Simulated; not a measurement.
## ZrRu (Pm-3m): vibrational entropy S against temperature, fitted and tested on a withheld row

System: ZrRu (Pm-3m), 1 Zr and 1 Ru in the cell. Cell as run: a = 3.232, b = 3.232, c = 3.232 Å, angles 90.0, 90.0, 90.0°, 2 atoms. From the study “ZrRu (Pm-3m): phonons and vibrational spectra”.

Method: DFT PBEsol, scalar-relativistic, plane waves, PAW; PAW set soft_1. Settings shared by all rows: cutoff 420 eV, 16×16×16 k-mesh, 4×4×4 q-mesh, Methfessel-Paxton occupations, smearing width 0.2 eV, PAW set soft 1. These are harmonic frequencies at zero temperature: anharmonic shifts, linewidths and thermal expansion are left out.

Harmonic thermodynamic functions per atom, from the density of states. Interpolated from a 4×4×4 q mesh.

Computed values, one withheld:

| temperature (K) | vibrational entropy S (J/mol-atom/K) |
| --- | --- |
| 0 | 0.00 |
| 50 | 1.88 |
| 100 | 8.97 |
| 200 | 22.18 |
| 300 | 31.41 |
| 400 | ? |
| 500 | 43.68 |
| 600 | 48.15 |
| 700 | 51.95 |
| 800 | 55.24 |
| 900 | 58.16 |
| 1000 | 60.77 |

Fit the rows given and predict the vibrational entropy S at temperature = 400 K.

**Law.** At high temperature the harmonic entropy is S = 3R [ln(T/θ₀) + 1] + b/T², with kθ₀ the geometric mean of ħω, so S − 3R ln T is a straight line in 1/T² (3R = 24.943 J/(mol K), T in K). Only rows from 300 K up are used. In symbols, S − 3R ln T = c0 + c1 (10⁴/T²), with vibrational entropy S in J/mol-atom/K.

**Fit.** Least squares on 7 rows: the means are 0.0338953 for 10⁴/T² and -111.372 for S − 3R ln T; the sums about the means are Sxx = 0.00758787 and Sxy = 0.0502192. So c1 = Sxy/Sxx = 6.6184 and c0 = -111.372 − c1 × 0.0338953 = -111.597.

| temperature (K) | 10⁴/T² | S − 3R ln T | computed | fit | computed − fit |
| --- | --- | --- | --- | --- | --- |
| 300 | 0.11111 | -110.8617 | 31.41 | 31.410 | 0.000 |
| 500 | 0.04 | -111.3335 | 43.68 | 43.681 | -0.001 |
| 600 | 0.027778 | -111.4112 | 48.15 | 48.148 | 0.002 |
| 700 | 0.020408 | -111.4562 | 51.95 | 51.944 | 0.006 |
| 800 | 0.015625 | -111.4969 | 55.24 | 55.243 | -0.003 |
| 900 | 0.012346 | -111.5149 | 58.16 | 58.160 | 0.000 |
| 1000 | 0.01 | -111.5329 | 60.77 | 60.772 | -0.002 |

The intercept is 3R (1 − ln θ₀), so θ₀ = exp(1 − c0/3R) = 238 K, or 166 cm⁻¹.

**Prediction.** At temperature = 400 K, 10⁴/T² = 0.0625, the fit gives S − 3R ln T = -111.1833, so the law predicts 38.264 J/mol-atom/K. The computed value is 38.27 J/mol-atom/K, within one unit of its last digit of the prediction. The row lies between fitted rows, so this is an interpolation.

Run time: 10 min on 4 threads of Arm Neoverse V1, shared host (DFPT phonons, PBEsol, ZrRu, 2 atoms, k-mesh 16×16×16, cutoff 420 eV, q-mesh 4×4×4).

[Hosts, paths, dates, database ids (printed as entryN), source tags and the programs' standing remarks are cut or masked in the printed files.]
